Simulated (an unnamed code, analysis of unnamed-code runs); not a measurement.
## Migration in Li2O (Fm-3m): H transfer from O to O, charge 0

How high is the barrier when H changes place in Li2O (Fm-3m)? The case: H transfer from O to O, charge 0, in a cell of 81 host atoms with 1 H put in.

Main program and level: unnamed code; plane-wave PAW DFT, PBEsol; relaxation of all atoms of a defect supercell; PAW set soft_1.

## Step 1: Set-up

The cell holds 82 atoms: 54 Li, 27 O and 1 H. Its edges and angles: a = 9.712 Å, b = 9.712 Å, c = 9.712 Å, α = 60.0°, β = 60.0°, γ = 60.0°. It derives from Li2O (space group Fm-3m). Nearest the centre at fractional (0.500, 0.333, 0.667): H82 at 0.63 Å, Li44 at 1.14 Å, Li31 at 1.14 Å, O72 at 1.62 Å, O45 at 1.62 Å, Li62 at 2.56 Å, Li34 at 2.56 Å, Li7 at 2.56 Å.

The cell's shortest repeat is 9.7 Å.

## Step 2: Relaxation of the start point, charge 0

The ends come first: from an unrelaxed start the top is counted from too high an energy, and the barrier comes out too low. Small random displacements break the symmetry of the ideal sites, so that the defect can distort if it gains by it. The cell holds an odd number of electrons, so the run is spin-polarised with the moment held at 1 μB.

q0_M1.start/input.yaml

```yaml
crystal:
  lattice:
    - [0.0, 6.86718926, 6.86718926]
    - [6.86718926, 0.0, 6.86718926]
    - [6.86718926, 6.86718926, 0.0]
  atoms:
    - { symbol: Li, position: [0.25, 0.25, 0.25] }
    - { symbol: Li, position: [0.08333333, 0.08333333, 0.08333333] }
    - { symbol: O, position: [0.0, 0.0, 0.0] }
    - { symbol: Li, position: [0.25, 0.25, 0.58333333] }
    - { symbol: Li, position: [0.08333333, 0.08333333, 0.41666667] }
    - { symbol: O, position: [0.0, 0.0, 0.33333333] }
    - { symbol: Li, position: [0.25, 0.25, 0.91666667] }
    - { symbol: Li, position: [0.08333333, 0.08333333, 0.75] }
    - { symbol: O, position: [0.0, 0.0, 0.66666667] }
    - { symbol: Li, position: [0.25, 0.58333333, 0.25] }
    - { symbol: Li, position: [0.08333333, 0.41666667, 0.08333333] }
    - { symbol: O, position: [0.0, 0.33333333, 0.0] }
    - { symbol: Li, position: [0.25, 0.58333333, 0.58333333] }
    - { symbol: Li, position: [0.08333333, 0.41666667, 0.41666667] }
    - { symbol: O, position: [0.0, 0.33333333, 0.33333333] }
    - { symbol: Li, position: [0.25, 0.58333333, 0.91666667] }
    - { symbol: Li, position: [0.08333333, 0.41666667, 0.75] }
    - { symbol: O, position: [0.0, 0.33333333, 0.66666667] }
    - { symbol: Li, position: [0.25, 0.91666667, 0.25] }
    - { symbol: Li, position: [0.08333333, 0.75, 0.08333333] }
    - { symbol: O, position: [0.0, 0.66666667, 0.0] }
    - { symbol: Li, position: [0.25, 0.91666667, 0.58333333] }
    - { symbol: Li, position: [0.08333333, 0.75, 0.41666667] }
    - { symbol: O, position: [0.0, 0.66666667, 0.33333333] }
    - { symbol: Li, position: [0.25, 0.91666667, 0.91666667] }
    - { symbol: Li, position: [0.08333333, 0.75, 0.75] }
    - { symbol: O, position: [0.0, 0.66666667, 0.66666667] }
    - { symbol: Li, position: [0.58333333, 0.25, 0.25] }
    - { symbol: Li, position: [0.41666667, 0.08333333, 0.08333333] }
    - { symbol: O, position: [0.33333333, 0.0, 0.0] }
    - { symbol: Li, position: [0.58333333, 0.25, 0.58333333] }
    - { symbol: Li, position: [0.41666667, 0.08333333, 0.41666667] }
    - { symbol: O, position: [0.33333333, 0.0, 0.33333333] }
    - { symbol: Li, position: [0.58333333, 0.25, 0.91666667] }
    - { symbol: Li, position: [0.41666667, 0.08333333, 0.75] }
    - { symbol: O, position: [0.33333333, 0.0, 0.66666667] }
    - { symbol: Li, position: [0.58333333, 0.58333333, 0.25] }
    - { symbol: Li, position: [0.41666667, 0.41666667, 0.08333333] }
    - { symbol: O, position: [0.33333333, 0.33333333, 0.0] }
    - { symbol: Li, position: [0.58333333, 0.58333333, 0.58333333] }
    - { symbol: Li, position: [0.41666667, 0.41666667, 0.41666667] }
    - { symbol: O, position: [0.33333333, 0.33333333, 0.33333333] }
    - { symbol: Li, position: [0.58333333, 0.58333333, 0.91666667] }
    - { symbol: Li, position: [0.41666667, 0.41666667, 0.75] }
    - { symbol: O, position: [0.33333333, 0.33333333, 0.66666667] }
    - { symbol: Li, position: [0.58333333, 0.91666667, 0.25] }
    - { symbol: Li, position: [0.41666667, 0.75, 0.08333333] }
    - { symbol: O, position: [0.33333333, 0.66666667, 0.0] }
    - { symbol: Li, position: [0.58333333, 0.91666667, 0.58333333] }
    - { symbol: Li, position: [0.41666667, 0.75, 0.41666667] }
    - { symbol: O, position: [0.33333333, 0.66666667, 0.33333333] }
    - { symbol: Li, position: [0.58333333, 0.91666667, 0.91666667] }
    - { symbol: Li, position: [0.41666667, 0.75, 0.75] }
    - { symbol: O, position: [0.33333333, 0.66666667, 0.66666667] }
    - { symbol: Li, position: [0.91666667, 0.25, 0.25] }
    - { symbol: Li, position: [0.75, 0.08333333, 0.08333333] }
    - { symbol: O, position: [0.66666667, 0.0, 0.0] }
    - { symbol: Li, position: [0.91666667, 0.25, 0.58333333] }
    - { symbol: Li, position: [0.75, 0.08333333, 0.41666667] }
    - { symbol: O, position: [0.66666667, 0.0, 0.33333333] }
    - { symbol: Li, position: [0.91666667, 0.25, 0.91666667] }
    - { symbol: Li, position: [0.75, 0.08333333, 0.75] }
    - { symbol: O, position: [0.66666667, 0.0, 0.66666667] }
    - { symbol: Li, position: [0.91666667, 0.58333333, 0.25] }
    - { symbol: Li, position: [0.75, 0.41666667, 0.08333333] }
    - { symbol: O, position: [0.66666667, 0.33333333, 0.0] }
    - { symbol: Li, position: [0.91666667, 0.58333333, 0.58333333] }
    - { symbol: Li, position: [0.75, 0.41666667, 0.41666667] }
    - { symbol: O, position: [0.66666667, 0.33333333, 0.33333333] }
    - { symbol: Li, position: [0.91666667, 0.58333333, 0.91666667] }
    - { symbol: Li, position: [0.75, 0.41666667, 0.75] }
    - { symbol: O, position: [0.66666667, 0.33333333, 0.66666667] }
    - { symbol: Li, position: [0.91666667, 0.91666667, 0.25] }
    - { symbol: Li, position: [0.75, 0.75, 0.08333333] }
    - { symbol: O, position: [0.66666667, 0.66666667, 0.0] }
    - { symbol: Li, position: [0.91666667, 0.91666667, 0.58333333] }
    - { symbol: Li, position: [0.75, 0.75, 0.41666667] }
    - { symbol: O, position: [0.66666667, 0.66666667, 0.33333333] }
    - { symbol: Li, position: [0.91666667, 0.91666667, 0.91666667] }
    - { symbol: Li, position: [0.75, 0.75, 0.75] }
    - { symbol: O, position: [0.66666667, 0.66666667, 0.66666667] }
    - { symbol: H, position: [0.56537, 0.333333, 0.666667] }
basis:
  ecutwfc: 420
  xc_grid: 2
hamiltonian:
  xc: pbesol
  pseudopotentials: { kind: paw, paw: { folder: soft_1 }, xc_functional: pbe }
kpoints:
  mp_grid: { grid: [1, 1, 1], shift: [0.25, 0.25, 0.25] }
magnetization:
  spin_polarized: true
  initial_magnetization: 1
  spin_locking: { lock_magnetization: hard }
scf:
  occupations: { method: fixed }
  max_iter: 150
output:
  forces: true
relax:
  f_tol: 0.02
  max_steps: 70
  random_displacement: { amplitude: 0.03, seed: 4772 }
```

On the command line:

```sh
> dft run input.yaml --threads 4 --pin off --max-ram 8478MiB --backend cpu --events-out ev --progress --plain --runs-dir out
```

Numbers of over 12 decimals in the logs are rounded to 6 here.

What it wrote:

```text
[... repeated set-up lines and file paths are left out, and long positions are rounded to six places ...]
The last accepted step is kept in <dir> (removed where the run ends without a failure and the disk answers)
Engine: dft, aarch64-unknown-linux-gnu
Pseudopotentials: kind: paw
Pseudopotential: Li, paw, valence charge 3, recommended cutoff 420 eV (normal), soft_1/Li.paw
Pseudopotential: O, paw, valence charge 6, recommended cutoff 420 eV (normal), soft_1/O.paw
Pseudopotential: H, paw, valence charge 1, recommended cutoff 420 eV (normal), soft_1/H.paw
Functional definition: PBEsol
  exchange = pbesol_x
  correlation = pbesol_c
Crystal: 82 atoms, lattice volume = 647.690 Å³
Basis set: ecut = 420 eV, 12627 PW (Γ), exchange–correlation on 144×144×144 points (8 copies of the dense FFT grid, shifted against one another)
Bands: 245, of which v1, the nominal top of the filled ones, is band 163 counted from 1 (162 counted from 0)
Symmetry: 1 space group operations
k-points: 1
Non-local potential: Li, projectors of the file, l = 0: 3, l = 1: 2, l = 2: 1
Non-local potential: O, projectors of the file, l = 0: 2, l = 1: 2, l = 2: 1
Non-local potential: H, projectors of the file, l = 0: 2, l = 1: 1
PAW form: soft (Blöchl's): semilocal exchange-correlation on the pseudo side does not see the compensation charge
PAW frozen core: O, regenerated for the run's functional, and the local potential with it (the file was generated under x = pbe(κ = 0.804, μ = 0.219515), c = pbe(β = 0.066725))
PAW one-centre angular grid: Li, 110 points (default); XC on 64 Gauss nodes
PAW one-centre angular grid: O, 110 points (default); XC on 64 Gauss nodes
PAW one-centre angular grid: H, 110 points (default); XC on 64 Gauss nodes
Initial density: superposition of atomic densities (chi_scale 0.1, normalization cell, long waves kept (reshape's long-wave potential 0.03 eV rms))
Starting moments: Σ|m| = 1 μB on 82 of 82 sites
Initial wavefunctions: pseudopotential atomic-orbital guess
Functional: x = pbesol(κ = 0.804, μ = 0.123457), c = pbesol(β = 0.046)
SCF iter   1: F=—  HF=-26195.494893 eV  |F-HF|=—  |Δ(HF+E_count)|=         —  Δρ=2.68e-2 (↑2.38e-2 ↓2.68e-2)  dr2=1.10e1  dr2_m=4.35e-2  M=1.000 μB ∫|m|=1.002 μB  β_m=0.30  ethr=3.10e-3  ⟨swp⟩=4.0  Hψ=1548  notcnv=0  defer=150
preconditioner: auto → Resta (q_TF=auto, 2.432 Å⁻¹)  ε∞=2.9  [insulator: Δε(μ)=0.289 eV  Ē_g=15.491 eV  n_scr=168 (ndim 8)  ℏωp=21.4 eV  f_vac=0.000  ε∞_Penn≈2.9]
spin=Collinear: Resta preconditioning applied to the charge; magnetization (m = ρ↑ − ρ↓) channel mixes plain (no charge-response kernel on spin).
SCF iter   2: F=—  HF=-26195.246200 eV  |F-HF|=—  |Δ(HF+E_count)|=   2.49e-1  Δρ=1.95e-2 (↑1.75e-2 ↓1.95e-2)  dr2=6.21e0  dr2_m=3.58e-2  M=1.000 μB ∫|m|=1.008 μB  β_m=0.65  ethr=3.10e-3  ⟨swp⟩=2.0  Hψ=513  notcnv=0  defer=158
SCF iter   3: F=—  HF=-26196.846639 eV  |F-HF|=—  |Δ(HF+E_count)|=    1.60e0  Δρ=7.64e-3 (↑7.64e-3 ↓6.96e-3)  dr2=9.76e-1  dr2_m=2.66e-3  M=1.000 μB ∫|m|=1.056 μB  β_m=0.56  ethr=1.91e-3  ⟨swp⟩=2.0  Hψ=648  notcnv=0  defer=156
SCF iter   4: F=—  HF=-26196.656789 eV  |F-HF|=—  |Δ(HF+E_count)|=   1.90e-1  Δρ=1.25e-3 (↑1.25e-3 ↓1.24e-3)  dr2=2.93e-2  dr2_m=3.65e-4  M=1.000 μB ∫|m|=1.073 μB  β_m=0.78  ethr=3.00e-4  ⟨swp⟩=2.5  Hψ=722  notcnv=0  defer=161
SCF iter   5: F=—  HF=-26196.691367 eV  |F-HF|=—  |Δ(HF+E_count)|=   3.46e-2  Δρ=5.92e-4 (↑5.85e-4 ↓5.92e-4)  dr2=6.85e-3  dr2_m=1.15e-5  M=1.000 μB ∫|m|=1.078 μB  β_m=0.73  ethr=9.00e-6  ⟨swp⟩=2.5  Hψ=644  notcnv=0  defer=161
SCF iter   6: F=—  HF=-26196.691931 eV  |F-HF|=—  |Δ(HF+E_count)|=   5.64e-4  Δρ=2.96e-4 (↑2.96e-4 ↓2.89e-4)  dr2=1.68e-3  dr2_m=3.28e-6  M=1.000 μB ∫|m|=1.079 μB  β_m=0.63  ethr=2.11e-6  ⟨swp⟩=2.5  Hψ=633  notcnv=0  defer=161
SCF iter   7: F=—  HF=-26196.691761 eV  |F-HF|=—  |Δ(HF+E_count)|=   1.70e-4  Δρ=6.00e-5 (↑6.00e-5 ↓5.22e-5)  dr2=6.30e-5  dr2_m=1.15e-6  M=1.000 μB ∫|m|=1.079 μB  β_m=0.81  ethr=5.18e-7  ⟨swp⟩=2.0  Hψ=532  notcnv=0  defer=161
SCF iter   8: F=—  HF=-26196.691798 eV  |F-HF|=—  |Δ(HF+E_count)|=   3.63e-5  Δρ=2.39e-5 (↑2.39e-5 ↓2.36e-5)  dr2=1.11e-5  dr2_m=1.08e-7  M=1.000 μB ∫|m|=1.079 μB  β_m=0.71  ethr=3.08e-9  ⟨swp⟩=4.0  Hψ=1137  notcnv=0
SCF iter   9: F=-26196.691797 eV  HF=-26196.691797 eV  |F-HF|=3.75e-7  |Δ(HF+E_count)|=   4.41e-7  Δρ=7.10e-6 (↑7.10e-6 ↓6.40e-6)  dr2=9.08e-7  dr2_m=2.60e-8  M=1.000 μB ∫|m|=1.079 μB  ethr=3.08e-9  ⟨swp⟩=3.0  Hψ=1014  notcnv=0
SCF 1 converged in 9 iterations: F = -26196.691797 eV  dr2 = 9.08e-7
  greatest PAW one-centre occupation: 1.000 electrons in one spin orbital (limit 2), on the Li atom at site 43 (counted from 0), in its partial waves of l = 0
relax step   1: F+E_penalty+E_count = -26196.69179674 eV  Δ(F+E_penalty+E_count) = +0.000e0 eV  max|allowed force component| = 3.688e0 eV/Å  Δτ_max = 0.0000 Å  (9 SCF iters, dr2 threshold 1.00e-5 eV, accepted)
[... the SCF cycles and remarks between the steps are left out from here to the last step ...]
relax step   2: F+E_penalty+E_count = -26197.64820828 eV  Δ(F+E_penalty+E_count) = -9.564e-1 eV  max|allowed force component| = 2.318e0 eV/Å  Δτ_max = 0.1002 Å  (6 SCF iters, dr2 threshold 1.00e-4 eV, accepted)
relax step   3: F+E_penalty+E_count = -26198.69525736 eV  Δ(F+E_penalty+E_count) = -1.047e0 eV  max|allowed force component| = 1.021e0 eV/Å  Δτ_max = 0.1924 Å  (7 SCF iters, dr2 threshold 1.00e-4 eV, accepted)
relax step   4: F+E_penalty+E_count = -26198.98964050 eV  Δ(F+E_penalty+E_count) = -2.944e-1 eV  max|allowed force component| = 7.260e-1 eV/Å  Δτ_max = 0.2000 Å  (6 SCF iters, dr2 threshold 1.00e-4 eV, accepted)
relax step   5: F+E_penalty+E_count = -26199.16867591 eV  Δ(F+E_penalty+E_count) = -1.790e-1 eV  max|allowed force component| = 2.748e-1 eV/Å  Δτ_max = 0.2000 Å  (6 SCF iters, dr2 threshold 1.00e-4 eV, accepted)
relax step   6: F+E_penalty+E_count = -26199.23574834 eV  Δ(F+E_penalty+E_count) = -6.707e-2 eV  max|allowed force component| = 4.737e-1 eV/Å  Δτ_max = 0.2000 Å  (7 SCF iters, dr2 threshold 1.08e-5 eV, accepted)
relax step   7: F+E_penalty+E_count = -26199.29476212 eV  Δ(F+E_penalty+E_count) = -5.901e-2 eV  max|allowed force component| = 5.827e-1 eV/Å  Δτ_max = 0.1932 Å  (6 SCF iters, dr2 threshold 3.21e-5 eV, accepted)
relax step   8: F+E_penalty+E_count = -26199.40109726 eV  Δ(F+E_penalty+E_count) = -1.063e-1 eV  max|allowed force component| = 6.638e-1 eV/Å  Δτ_max = 0.1943 Å  (5 SCF iters, dr2 threshold 1.00e-4 eV, accepted)
relax step   9: F+E_penalty+E_count = -26199.51156591 eV  Δ(F+E_penalty+E_count) = -1.105e-1 eV  max|allowed force component| = 6.637e-1 eV/Å  Δτ_max = 0.1942 Å  (5 SCF iters, dr2 threshold 1.00e-4 eV, accepted)
relax step  10: F+E_penalty+E_count = -26199.66311442 eV  Δ(F+E_penalty+E_count) = -1.515e-1 eV  max|allowed force component| = 6.146e-1 eV/Å  Δτ_max = 0.1930 Å  (5 SCF iters, dr2 threshold 1.00e-4 eV, accepted)
relax step  11: F+E_penalty+E_count = -26199.79813408 eV  Δ(F+E_penalty+E_count) = -1.350e-1 eV  max|allowed force component| = 4.901e-1 eV/Å  Δτ_max = 0.2000 Å  (5 SCF iters, dr2 threshold 1.00e-4 eV, accepted)
relax step  12: F+E_penalty+E_count = -26199.92205382 eV  Δ(F+E_penalty+E_count) = -1.239e-1 eV  max|allowed force component| = 2.937e-1 eV/Å  Δτ_max = 0.2000 Å  (6 SCF iters, dr2 threshold 1.00e-4 eV, accepted)
relax step  13: F+E_penalty+E_count = -26199.96739183 eV  Δ(F+E_penalty+E_count) = -4.534e-2 eV  max|allowed force component| = 1.952e-2 eV/Å  Δτ_max = 0.1849 Å  (6 SCF iters, dr2 threshold 3.10e-5 eV, accepted)
iter 1 solved again at ethr=6.25e-10 eV; its pass at ethr=3.10e-3 eV (dr2=2.03e-6 eV) is discarded
SCF iter   1: F=—  HF=-26199.967393 eV  |F-HF|=—  |Δ(HF+E_count)|=         —  Δρ=1.08e-5 (↑1.07e-5 ↓1.08e-5)  dr2=2.03e-6  dr2_m=8.10e-8  M=1.000 μB ∫|m|=1.089 μB  β_m=0.30  ethr=6.25e-10  ⟨swp⟩=1.0  Hψ=1028  notcnv=0  defer=156
SCF iter   2: F=—  HF=-26199.967393 eV  |F-HF|=—  |Δ(HF+E_count)|=   2.17e-7  Δρ=5.53e-6 (↑5.53e-6 ↓5.30e-6)  dr2=4.62e-7  dr2_m=4.50e-8  M=1.000 μB ∫|m|=1.089 μB  β_m=0.41  ethr=6.25e-10  ⟨swp⟩=2.0  Hψ=477  notcnv=0  defer=156
SCF iter   3: F=—  HF=-26199.967393 eV  |F-HF|=—  |Δ(HF+E_count)|=   7.72e-8  Δρ=2.68e-6 (↑2.68e-6 ↓2.47e-6)  dr2=1.08e-7  dr2_m=1.30e-8  M=1.000 μB ∫|m|=1.089 μB  β_m=0.64  ethr=1.42e-10  ⟨swp⟩=2.5  Hψ=519  notcnv=0  defer=156
SCF iter   4: F=-26199.967393 eV  HF=-26199.967393 eV  |F-HF|=4.80e-10  |Δ(HF+E_count)|=   5.45e-8  Δρ=4.96e-7 (↑4.59e-7 ↓4.96e-7)  dr2=5.22e-9  dr2_m=2.52e-10  M=1.000 μB ∫|m|=1.089 μB  ethr=3.08e-11  ⟨swp⟩=3.0  Hψ=906  notcnv=0
SCF 14 converged in 4 iterations: F = -26199.967393 eV  dr2 = 5.22e-9
relax step  14: F+E_penalty+E_count = -26199.96739281 eV  Δ(F+E_penalty+E_count) = -9.810e-7 eV  max|allowed force component| = 1.943e-2 eV/Å  Δτ_max = 0.0000 Å  (4 SCF iters, accepted)
SCF converged after 4 iterations
Magnetization: 1.0000 μB (163.0000 up, 162.0000 down)
Absolute magnetization: 1.0872 μB (∫|ρ↑−ρ↓|, with the PAW one-centre terms)
Spin contamination: 0.0020 ħ² per cell (⟨S²⟩ above its minimum at these occupations)
Per-site moments (μB) at R_I (Å): [(3.8796424067273314e-5, 0.816682), (1.7562364496831307e-5, 0.817471), (0.000346173, 0.816111), [... 79 left out ...]
Free energy (F): -26199.967393 eV
Harris-Foulkes:  -26199.967393 eV  (|F-HF|=4.80e-10)
Internal energy: -26199.967393 eV  (E = F + TS)
E sigma→0 (E₀):  -26199.967393 eV
Fermi energy:    3.945218 (↑ 3.945218, ↓ 2.945033) eV
--- Per-component energies (eV) ---
  E_band       = -4600.421428
  E_kinetic    = 5542.843366
  E_local      = -15446.299539  (includes V_loc(G=0)·N_el)
  E_nonlocal   = 389.492132
  E_hartree    = 5068.612636
  E_xc         = -2452.606790
  E_vxc        = -3157.783217  (∫ρ·V_xc dr)
  E_paw        = -5464.907659  (= ΣΔE_a)
  E_vpaw       = -2065.936046  (= ΣTr[D̂ρ^β])
  E_aug_tail   = 0.036697  (compensation charges beyond the density's cutoff)
  E_ewald      = -13838.091009
  E_core_change = 0.952774  (= ΣΔE_core)
  E_smearing   = -0.000000  (= −TS)
  E_closure    = 0.000000  (closes the sum)
  Σ components = -26199.967393   (vs F -26199.967393, Δ=0.00e0)
--- Forces (eV/Å), atoms counted from 1 ---
  atom   1  Li     0.00377785     0.00346645     0.00195473
  atom   2  Li    -0.00060989     0.00082681    -0.00078067
  [... 4 atoms left out ...]
  atom   7  Li     0.00192201    -0.00130830    -0.00037631
  [... 23 atoms left out ...]
  atom  31  Li     0.01442549    -0.01472521     0.01681365
  [... 2 atoms left out ...]
  atom  34  Li     0.00183627     0.00236318     0.00687262
  atom  35  Li    -0.00203365    -0.00108125    -0.00254443
  [... 4 atoms left out ...]
  atom  40  Li    -0.01513773    -0.01175903    -0.01555639
  [... 3 atoms left out ...]
  atom  44  Li    -0.01459925    -0.01446344     0.01249757
  atom  45  O     -0.00046110    -0.00208140     0.00935016
  [... 16 atoms left out ...]
  atom  62  Li    -0.00168370     0.00176881     0.00241286
  [... 9 atoms left out ...]
  atom  72  O     -0.00153227    -0.00753334     0.00137093
  [... 9 atoms left out ...]
  atom  82  H      0.00564311    -0.01560924    -0.00175713
  max |Σ_I F_I| component: 4.19e-5 eV/Å
--- Relaxed structure (14 steps of the walk, 14 accepted, 0 SCFs on fresh bases) ---
  F+E_penalty+E_count = -26199.96739281 eV   max|allowed force component| = 1.943e-2 eV/Å
  atoms:
    - { symbol: Li, position: [0.250632, 0.247733, 0.251510] }
    - { symbol: Li, position: [0.084111, 0.081177, 0.084991] }
    [... 4 atoms left out ...]
    - { symbol: Li, position: [0.250083, 0.247056, 0.919283] }
    [... 23 atoms left out ...]
    - { symbol: Li, position: [0.584118, 0.247473, 0.585075] }
    [... 2 atoms left out ...]
    - { symbol: Li, position: [0.584184, 0.246959, 0.919425] }
    - { symbol: Li, position: [0.417267, 0.080313, 0.752500] }
    [... 4 atoms left out ...]
    - { symbol: Li, position: [0.584104, 0.581298, 0.585029] }
    [... 3 atoms left out ...]
    - { symbol: Li, position: [0.417624, 0.414580, 0.751988] }
    - { symbol: O, position: [0.330706, 0.327639, 0.671869] }
    [... 16 atoms left out ...]
    - { symbol: Li, position: [0.751481, 0.080194, 0.752594] }
    [... 9 atoms left out ...]
    - { symbol: O, position: [0.670930, 0.327711, 0.671969] }
    [... 9 atoms left out ...]
    - { symbol: H, position: [0.501858, 0.496968, 0.502104] }
```

Run time: 3 min. Hardware: 4 threads of Arm Neoverse V1, shared host; peak memory 1.7 GiB; 11 min of CPU time.

(Part 1 of 2 ends here.)

[Logs are printed without paths, hosts, clocks, repeated set-up lines and the standing remarks that a program may print on its own settings, such as how far it seeks lower states.]

[Hosts, paths, dates, database ids (printed as entryN), source tags and the programs' standing remarks are cut or masked in the printed files.]
